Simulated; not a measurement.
## HfTe2 (P-3m1): coupling and resistivity against added charge

Aim: follow the density of states, λ and the resistivity of HfTe2 (P-3m1) as electrons are added or removed on a uniform background. The first relaxation steps of the session are not shown, so no cell shown is the starting entry, unless a step says so.

Main program and level: unnamed code; DFT PBEsol, scalar-relativistic, plane waves, PAW; PAW set soft_1.

### 1. The cell after earlier relaxation steps

Symmetry: P-3m1, No. 164, trigonal system. The conventional cell has a = 3.878 Å, b = 3.878 Å, c = 6.612 Å, α = 90.00°, β = 90.00°, γ = 120.00°. Nearest to Hf lie 6 Te at 2.86 Å. Nearest to Te lie 3 Hf at 2.86 Å. Farther neighbours and most contacts between anions are not listed.

### 2. Tight relaxation

Residual forces and stress shift phonon frequencies, so the cell is relaxed again, with tight thresholds and the mesh and smearing of this input. Earlier relaxation steps are not shown.

The input, input.yaml:

```yaml
crystal:
  lattice:
    - [3.8783000335, 0.0, 0.0]
    - [-1.9391500168, 3.3587063525, 0.0]
    - [0.0, 0.0, 6.6120979148]
  atoms:
    - { symbol: Hf, position: [0.0, 0.0, 0.0] }
    - { symbol: Te, position: [0.3333333333, 0.6666666667, 0.2693647708] }
    - { symbol: Te, position: [0.6666666667, 0.3333333333, 0.7306352292] }
kpoints:
  mp_grid: { grid: [9, 9, 4] }
hamiltonian:
  xc: pbesol
  pseudopotentials: { kind: paw, paw: { folder: soft_1 }, xc_functional: pbe }
scf:
  occupations: { method: methfessel_paxton, width: 0.2 }
output:
  forces: true
  stress: true
  eigenvalues: true
relax:
  adjacent_minimum: "off"
  f_tol: 0.001
  max_steps: 60
  cell: { stress_tol: 0.01 }
```

Run with:

```sh
$ dft run input.yaml --threads 4 --pin off --max-ram 12288MiB --backend cpu --events-out ev --progress --plain --runs-dir out
```

Numbers of over 12 decimals in the logs are rounded to 6 here.

Log:

```text
[the first part of the log is left out]
  E_paw        = -16765.336063  (= ΣΔE_a)
  E_vpaw       = -857.238243  (= ΣTr[D̂ρ^β])
  E_aug_tail   = 0.000272  (compensation charges beyond the density's cutoff)
  E_ewald      = -7198.415944
  E_core_change = 2.000679  (= ΣΔE_core)
  E_smearing   = -0.002196  (= −TS)
  E_closure    = -0.000000  (closes the sum)
  Σ components = -29404.441283   (vs F -29404.441283, Δ=0.00e0)
--- Forces (eV/Å), atoms counted from 1 ---
  atom   1  Hf     0.00000000     0.00000000     0.00000000
  atom   2  Te     0.00000000     0.00000000     0.00003331
  atom   3  Te     0.00000000    -0.00000000    -0.00003331
  max |Σ_I F_I| component: 9.25e-18 eV/Å
--- Stress (GPa, compression-positive) ---
        0.003911       0.000000      -0.000000
        0.000000       0.003911      -0.000000
       -0.000000      -0.000000       0.002249
  P = ⅓ Tr σ = 0.0034 GPa (0.034 kbar)
--- Band table (eV; the first three rows and the last of 43) ---
  k-point 0: bands = ["-51.1701", "-24.9179", "-24.9179", "-24.9178", "-24.9178", "-24.9012", "-24.8997", "-24.8994", "-24.8994", "-24.8993", "-24.8993", "-19.7782", "-19.7629", "-19.7629", "-1.1463", "-1.1202", "-1.1179", "-1.1053", "-1.1053", "-1.1001", "-1.1001", "-0.9967", "0.6664", "5.8991", "9.4633", "9.4633", "11.7997", "12.1188", "12.1188", "12.2018", "12.5184", "12.5184", "15.3764", "15.3764", "15.9226"]
  k-point 1: bands = ["-51.1701", "-24.9206", "-24.9206", "-24.9151", "-24.9151", "-24.9010", "-24.9000", "-24.9000", "-24.8999", "-24.8988", "-24.8988", "-19.7782", "-19.7629", "-19.7629", "-1.1499", "-1.1222", "-1.1179", "-1.1053", "-1.1053", "-1.1001", "-1.1001", "-0.8259", "0.3492", "6.5363", "9.5095", "9.5095", "10.2367", "11.9404", "11.9404", "12.5023", "12.5023", "12.8288", "15.7076", "15.7076", "16.1199"]
  k-point 2: bands = ["-51.1701", "-24.9217", "-24.9217", "-24.9139", "-24.9139", "-24.9005", "-24.9004", "-24.9002", "-24.9002", "-24.8986", "-24.8986", "-19.7782", "-19.7629", "-19.7629", "-1.1514", "-1.1228", "-1.1179", "-1.1053", "-1.1053", "-1.1000", "-1.1000", "-0.5034", "-0.1062", "7.6908", "8.7026", "9.5596", "9.5596", "11.7751", "11.7751", "12.4848", "12.4848", "12.9773", "16.0718", "16.0718", "16.4064"]
  k-point 42: bands = ["-51.1677", "-24.9233", "-24.9183", "-24.9183", "-24.9129", "-24.8979", "-24.8979", "-24.8978", "-24.8968", "-24.8960", "-24.8960", "-19.8267", "-19.8267", "-19.7468", "-1.1311", "-1.1289", "-1.1121", "-1.1121", "-1.1058", "-1.1058", "-1.0993", "0.9282", "0.9282", "7.3632", "7.3766", "7.3766", "8.3095", "9.5138", "9.5138", "13.2177", "13.2177", "13.2520", "16.2463", "16.2463", "17.7840"]
--- Relaxed structure (4 steps of the walk, 3 accepted, 1 SCFs on fresh bases) ---
  F+E_penalty+E_count = -29404.44128317 eV   max|allowed force component| = 3.331e-5 eV/Å   (the final SCF, on the basis selected at the relaxed cell)
  cell:  # Å, volume = 85.8768 Å³
    - [3.879880, 2.8879287851720593e-11, 0]
    - [-1.939940, 3.360074, -4.151147989754677e-19]
    - [0, -8.172133579494937e-19, 6.587322]
  atoms:
    - { symbol: Hf, position: [0, 0, 0] }
    - { symbol: Te, position: [0.333333, 0.666667, 0.270093] }
    - { symbol: Te, position: [0.666667, 0.333333, 0.729907] }
```

Elapsed: 9.4 s, on 4 threads of Arm Neoverse V2, shared host; peak memory 0.53 GiB; 35 s of CPU time.

Relaxation path:

```
step  energy less that of the first step (eV)  largest force component (eV/Å)  pressure (GPa)  volume (Å³)
   1                                   0.0000                          0.0003           -0.05        86.13
   2                                  -0.0002                          0.0107           -0.02        85.81
   3                                  -0.0002                          0.0210            0.07        85.91
   4                                  -0.0002                          0.0000            0.00        85.88
   5                                  -0.0002                          0.0000            0.00        85.88
```

The log counts 1 steps on a newly chosen plane-wave basis, not all of them marked here; energy and pressure can jump at such steps. Relaxation step 3 was tried and not accepted.

```
conventional cell, symmetrised  before  after  change
                         a (Å)   3.878  3.880  +0.0 %
                         b (Å)   3.878  3.880  +0.0 %
                         c (Å)   6.612  6.587  -0.4 %
              volume (Å³/atom)   28.71  28.63  -0.3 %
```

Final coordinates:

```
Hf Te
1.0
     3.87988    0.00000    0.00000
    -1.93994    3.36007    0.00000
     0.00000    0.00000    6.58732
Hf Te
1 2
Direct
  0.00000 0.00000 0.00000
  0.33333 0.66667 0.27009
  0.66667 0.33333 0.72991
```

This step gave:

- pressure: 0.003357 GPa
- volume per atom: 28.63 Å³/atom
- metallic on mesh: yes
- gap on the k-mesh: 0 eV

The largest force is now 3.3e-5 eV/Å and the largest stress component 0.0039 GPa, small enough for phonons.

### 3. Electron–phonon run: q 3×3×1, k 6×6×3, scattering 12×12×8

Phonons, couplings and the Boltzmann equation in one run.

The input, input.yaml:

```yaml
crystal:
  lattice:
    - [3.8798798177, 0.0, 0.0]
    - [-1.9399399089, 3.3600744857, 0.0]
    - [0.0, 0.0, 6.5873221365]
  atoms:
    - { symbol: Hf, position: [0.0, 0.0, 0.0] }
    - { symbol: Te, position: [0.3333333333, 0.6666666667, 0.2700932999] }
    - { symbol: Te, position: [0.6666666667, 0.3333333333, 0.7299067001] }
kpoints:
  mp_grid: { grid: [6, 6, 3] }
hamiltonian:
  xc: pbesol
  pseudopotentials: { kind: paw, paw: { folder: soft_1 }, xc_functional: pbe }
scf:
  occupations: { method: methfessel_paxton, width: 0.2 }
output:
  eigenvalues: true
phonons:
  method: dfpt
  qmesh: [3, 3, 1]
  temperatures: { t_max: 1000, t_step: 50 }
  qpath:
    path:
      - [[0.0, 0.0, 0.0], [0.5, 0.0, 0.0], [0.33333333, 0.33333333, 0.0], [0.0, 0.0, 0.0], [0.0, 0.0, 0.5], [0.5, 0.0, 0.5], [0.33333333, 0.33333333, 0.5], [0.0, 0.0, 0.5]]
      - [[0.5, 0.0, 0.5], [0.5, 0.0, 0.0]]
      - [[0.33333333, 0.33333333, 0.5], [0.33333333, 0.33333333, 0.0]]
    npoints: 10
  electrical_resistivity:
    mesh: [12, 12, 8]
    temperatures: [20.0, 50.0, 77.0, 100.0, 150.0, 200.0, 300.0, 400.0, 600.0, 800.0]
```

Log:

```text
[...]
Crystal: 3 atoms, lattice volume = 85.877 Å³
Basis set: ecut = 420 eV, 1691 PW (Γ), exchange–correlation on 54×54×90 points (8 copies of the dense FFT grid, shifted against one another)
Bands: 35, of which v1, the nominal top of the filled ones, is band 29 counted from 1 (28 counted from 0)
Symmetry: 12 space group operations
k-points: 17 of 108
[...]
SCF iter   1: F=—  HF=-29409.501163 eV  |F-HF|=—  |Δ(HF+E_count)|=         —  Δρ=9.97e-2  dr2=3.91e1  ethr=3.10e-3  ⟨swp⟩=6.2  Hψ=2328  notcnv=0
[...]
SCF iter  12: F=-29404.415521 eV  HF=-29404.415521 eV  |F-HF|=1.09e-11  |Δ(HF+E_count)|=  1.46e-11  S|Δr|=    0.00e0  Δρ=1.39e-8  dr2=1.62e-13  ethr=1.00e-12  ⟨swp⟩=5.6  Hψ=2598  notcnv=0
SCF 1 converged in 12 iterations: F = -29404.415521 eV  dr2 = 1.62e-13
[...]
phonons: the bands overlap, so this run is a metal and interpolates without the dipole-dipole term. If the crystal is really an insulator or semiconductor, its LO-TO splitting is missing
NSCF: frozen V_eff on 17 k-points
WARN: eigensolver did not converge (k=2): 1 band(s) unlocked after 20 sweeps at ethr=1.20e-12 eV (storage-precision floor; scheduled 1.00e-12 eV) (lowest unlocked band 34, counted from 0; max residual 1.30e-5 eV among the unlocked bands, 1.30e-5 eV over every band; other slots of this pass that fall short are told together in one closing line; warning suppressed until the next SCF loop or pass starts)
[...]
DFPT response loops at q = (0, 0, 0) (fractional): preconditioner auto → Kerker (q_TF=auto, 2.556 Å⁻¹) (partly filled bands, converged f_vac=0.026); β = 1.00, the filter's whole step (`scf.mixing.beta` (0.50) is not read by the response loops under this deck's `scf.mixing.preconditioner`; to damp them name `kerker` or `kerker_dos`, under which they read `scf.mixing.beta`, and type it under 1.00, their step now; both keys bind the ground state too); Broyden in place of MSR1
[...]
SCF iter   1: F=—  HF=-29409.501163 eV  |F-HF|=—  |Δ(HF+E_count)|=         —  Δρ=9.97e-2  dr2=3.91e1  ethr=3.10e-3  ⟨swp⟩=6.2  Hψ=2328  notcnv=0
[...]
SCF iter  12: F=-29404.415521 eV  HF=-29404.415521 eV  |F-HF|=1.09e-11  |Δ(HF+E_count)|=  3.64e-12  S|Δr|=    0.00e0  Δρ=1.37e-8  dr2=1.53e-13  ethr=1.00e-12  ⟨swp⟩=3.0  Hψ=1270  notcnv=0
SCF 2 converged in 12 iterations: F = -29404.415521 eV  dr2 = 1.53e-13
[...]
SCF converged after 12 iterations
Stability not checked: this state was not tested for a lower state beside it, because cold or Methfessel-Paxton smearing, or corrected tetrahedra, fill the levels in a way that the test cannot read (fill_not_monotonic; see scf.lower_state_search)
Free energy (F): -29404.415521 eV
[...]
Internal energy: -29404.412376 eV  (E = F + TS)
E sigma→0 (E₀):  -29404.414735 eV
Entropy (-TS):   -0.003144 eV (-1.048 meV/atom)
Fermi energy:    11.450975 eV
[...]
--- Band table (eV; the first three rows and the last of 17) ---
  k-point 0: bands = [... 25 lower, 9.4650, 11.8063, 12.1207, 12.1207, 12.1943, 12.5143, 12.5143, 15.3772, ... 2 higher]
  k-point 1: bands = [... 25 lower, 9.5355, 9.6033, 11.8585, 11.8585, 12.4897, 12.4897, 12.9098, 15.8838, ... 2 higher]
  k-point 2: bands = [... 25 lower, 9.5381, 9.9071, 11.0953, 11.3604, 12.0828, 13.0659, 13.3393, 15.2999, ... 2 higher]
  k-point 16: bands = [... 25 lower, 7.4299, 8.5855, 9.3834, 9.3834, 13.2225, 13.3996, 13.3996, 15.9579, ... 2 higher]
--- Phonons (Γ-DFPT): 4 representative perturbations + reference (Σ response iterations 18) ---
  ASR residual: 1.533e-5 → 0.000e0 eV/Å²; symmetrization residual: 3.536e-7 eV/Å²
  ASR residual per site (eV/Å²): 1.08e-5 1.53e-5 1.53e-5
  Γ frequencies (cm⁻¹): 0.00 0.00 0.00 102.56 102.56 110.57 110.57 148.84 181.98
--- Phonons (arbitrary-q DFPT): 3 irreducible q on the 3×3×1 mesh ---
  q = [0.0000, 0.0000, 0.0000] (star 1, of the zone-centre solve; hermiticity 5.53e-8, symmetrization 1.31e-10): 0.00 0.00 0.00 102.56 102.56 110.57 110.57 148.84 181.98
  q = [0.0000, 0.3333, 0.0000] (star 6, 6 solved perturbations on 63 of 108 k-point pairs; hermiticity 6.31e-8, symmetrization 3.13e-10): 54.04 55.67 75.33 100.98 108.21 125.53 133.77 151.83 165.81
  q = [0.3333, 0.3333, 0.0000] (star 2, 4 solved perturbations in 162 linear systems a pass and spin channel, the states on 57 of 108 k-point pairs; hermiticity 5.00e-8, symmetrization 2.53e-8): 65.05 73.98 73.98 121.82 121.82 133.63 143.78 159.14 159.14
  sum rule: each row above includes the acoustic sum rule's correction from the zone centre's row sums; it moved no ω² by more than (0.18 cm⁻¹)²
  mesh force constants: q→R imaginary residual 0.00e0; ASR residual 1.533e-5 → 0.000e0 eV/Å²; symmetrization residual 7.105e-15 eV/Å²
  interpolated dispersion: 93 rows × 9 modes
  density of states and harmonic sums: on the 18×18×10 q-mesh, interpolated from the force constants of a 3×3×1 supercell (no non-analytic term)
  largest difference from the sums on the solved wave vectors: F 8.36e-2 eV, S 1.12e-4 and C_V 2.86e-5 eV/K
  zero-point energy: 0.060583 eV/cell   skipped modes (ω ≤ 0): 3   left out of the sums: 1.03e-4 of the cell's modes: C_V's classical limit lies that fraction below 3 k_B per atom; for a crystal, a wire or a layer, F and S can be off by more, and a phonons.interpolated_qmesh denser along its periods is the remedy for the sampling
--- Electrical resistivity: potentials and phonons of a 3×3×1 supercell ---
  scattering by harmonic phonons alone, with no dipole-dipole term; scattering by other electrons, impurities, surfaces and spin disorder is left out, and so is spin–orbit coupling
  the resistivity is that of a variational response, whose dependence on the energy is improved iteratively
  at the Fermi level of each mesh (of a tensor a third of its trace):
           mesh   spin    states/(eV spin)  plasma energy (eV)         λ      λ_tr    ħω_log (meV)
        12×12×8                     0.5346              2.5268    0.3128    0.3905          11.941
          6×6×4                     0.4902              1.7706    0.2540    0.3044          12.271
  resistivity on the deck's mesh, µΩ·cm:
     T (K)       trace/3  mesh converged            xx            yy            zz    lowest order   relaxation time
     20.00     2.8626e-1              no     2.2804e-1     2.2804e-1     4.0270e-1       5.0736e-1         3.0652e-1
     50.00      5.7824e0              no      4.9742e0      4.9742e0      7.3986e0        7.1818e0          5.5756e0
     77.00      1.3896e1              no      1.1943e1      1.1943e1      1.7803e1        1.5483e1          1.3257e1
    100.00      2.0724e1              no      1.7685e1      1.7685e1      2.6801e1        2.2310e1          1.9708e1
    150.00      3.4191e1              no      2.8889e1      2.8889e1      4.4794e1        3.5945e1          3.2423e1
    200.00      4.6140e1              no      3.8793e1      3.8793e1      6.0833e1        4.8440e1          4.3682e1
    300.00      6.7618e1              no      5.6557e1      5.6557e1      8.9738e1        7.1450e1          6.3861e1
    400.00      8.6768e1              no      7.2377e1      7.2377e1      1.1555e2        9.2698e1          8.1788e1
    600.00      1.2009e2              no      9.9839e1      9.9839e1      1.6058e2        1.3133e2          1.1280e2
    800.00      1.4841e2              no      1.2308e2      1.2308e2      1.9907e2        1.6593e2          1.3905e2
  mean free path at 20 K (of a tensor a third of its trace): 2828 nm by what each carries, 1639 by the Fermi surface alone
  Hall coefficient in a weak field at 20 K (a third of the trace): 1.805e-9 m³/C (how far it moves between the two finest meshes is not known); by each state's relaxation time: 1.584e-9 m³/C; by a constant relaxation time: 6.729e-10 m³/C
[...]
the resistivity times a path that all electrons share, by the Fermi surface of the deck's mesh alone (a third of the trace): 4.699e-15 Ω·m²
  not converged in the mesh (λ; λ_tr; the resistivity at 20 K by 109.18 %; the resistivity at 50 K by 112.27 %; the resistivity at 77 K by 102.64 %; the resistivity at 100 K by 94.11 %; the resistivity at 150 K by 89.82 %; the resistivity at 200 K by 84.94 %; the resistivity at 300 K by 81.83 %; the resistivity at 400 K by 78.09 %; the resistivity at 600 K by 75.90 %; the resistivity at 800 K by 74.22 %): between nei [...]
  vibrations of 9 cells: unjudged by the run; compare a larger repeat
  the changes of the potential over all sites missed a rigid shift's by 0.00 % (the site terms' by 0.03 %)
  between the force constants' wavevectors the phonons are obtained by Fourier interpolation alone: along a vector of fewer than three repeats the shortest translation of the supercell is 6.587 Å, and under 7.500 Å the phonon self-energy is left out by default: enlarge phonons.supercell (under dfpt, phonons.qmesh)
```

Wall time 91 s (4 threads); peak memory 1.1 GiB.

Numbers from this step:

```
zero point energy                                                              : 0.06058 eV/cell
share of imaginary modes in the plain interpolation between solved wavevectors : 0
highest frequency, solved or plainly interpolated                              : 192.8 cm⁻¹
Debye temperature (second moment)                                              : 214 K
resistivity at 300 K                                                           : 67.62 μΩ cm, mean of the axes
coupling constant λ                                                            : 0.3128
density of states at the Fermi level                                           : 0.5346 states/eV a spin and cell
log mean phonon energy ħω_log                                                  : 11.94 meV
transport coupling constant λ_tr                                               : 0.4321, 0.4321, 0.3073 (xx, yy, zz)
Drude plasma energy                                                            : 2.788, 2.788, 1.9 eV (xx, yy, zz)
resistivity times mean free path                                               : 37.26, 37.26, 66.44 × 10⁻¹⁶ Ω m² (xx, yy, zz)
second-moment phonon energy ħω₂                                                : 13.4 meV, from the broadened α²F curve
```

Solved on the 3×3×1 mesh alone; all other wavevectors are interpolated, and an axis with one point has no dispersion of its own. Phonon branches along the path, in cm⁻¹:

```
    point  branch 1  branch 2  branch 3  branch 4  branch 5  branch 6  branch 7  branch 8  branch 9
        Γ         0         0         0       103       103       111       111       149       182
  halfway        40        42        62       102       108       119       128       155       166
        M        68        70        84       100       109       130       143       145       171
  halfway        66        69        80       113       116       134       144       145       168
        K        65        74        74       122       122       134       144       159       159
  halfway        40        49        71       107       110       126       126       157       161
        Γ         0         0         0       103       103       111       111       149       182
  halfway        30        30        42        88        88       119       119       134       188
        A        51        51        67        71        71       117       123       123       193
  halfway        56        63        69        84       109       115       117       151       174
        L        76        80        85        90       113       119       130       158       172
  halfway        72        77        80       108       112       125       140       156       168
        H        74        74        78       115       122       122       153       159       159
  halfway        54        69        71        92       109       113       128       154       170
        A        51        51        67        71        71       117       123       123       193
jump to L        76        80        85        90       113       119       130       158       172
  halfway        72        74        84        95       112       128       131       154       171
        M        68        70        84       100       109       130       143       145       171
jump to H        74        74        78       115       122       122       153       159       159
  halfway        71        74        74       122       122       124       150       159       159
        K        65        74        74       122       122       134       144       159       159
```

The phonon branches as a text plot (rows in cm⁻¹):

```
    189 |                       ******                 **
    181 |**                  ***      *               *
    173 |  **  ****         *          ******       **   ****
    165 |    **    ** ***  *                 ** ** *
    157 |   **      ***  ***           **************    **  ****
    149 |***  ******   **   ****      *          *   *     ** **
    141 |      **********       *    *       *    *   *     *   *
    133 |    *************       *  *   *****      *     ****   *
    125 |   ***     ***   **      ***  *    *****   *******  ****
    116 | ***      **  *** **  ***** ******* ********  ***   *
    108 |**********      ******     ****    **   ** ***   ***
    100 |*********         *****            *      *  *    **
     92 |                       *    *  ****        *    **
     84 |      ****     *        *  *  * ****        *   ****
     76 |     *    ***** *         *****************  ** **  ****
     68 |    * *********  *       **  ****    * **  ** **  **  **
     60 |     **       *** *       *****          **  **
     52 |   **          * *      ******             *****
     44 |                *  *
     36 |  **             **    **
     28 | ***              **   *
     20 | **                *  *
     12 |**                  * *
      4 |*                   **
         Γ       M   K        Γ   A       L    H       A|L M|H  K
```

(Part 1 of 5 ends here.)

[Logs are printed without paths, hosts, clocks, repeated set-up lines and the standing remarks that a program may print on its own settings, such as how far it seeks lower states.]

[Hosts, paths, dates, database ids (printed as entryN), source tags and the programs' standing remarks are cut or masked in the printed files.]
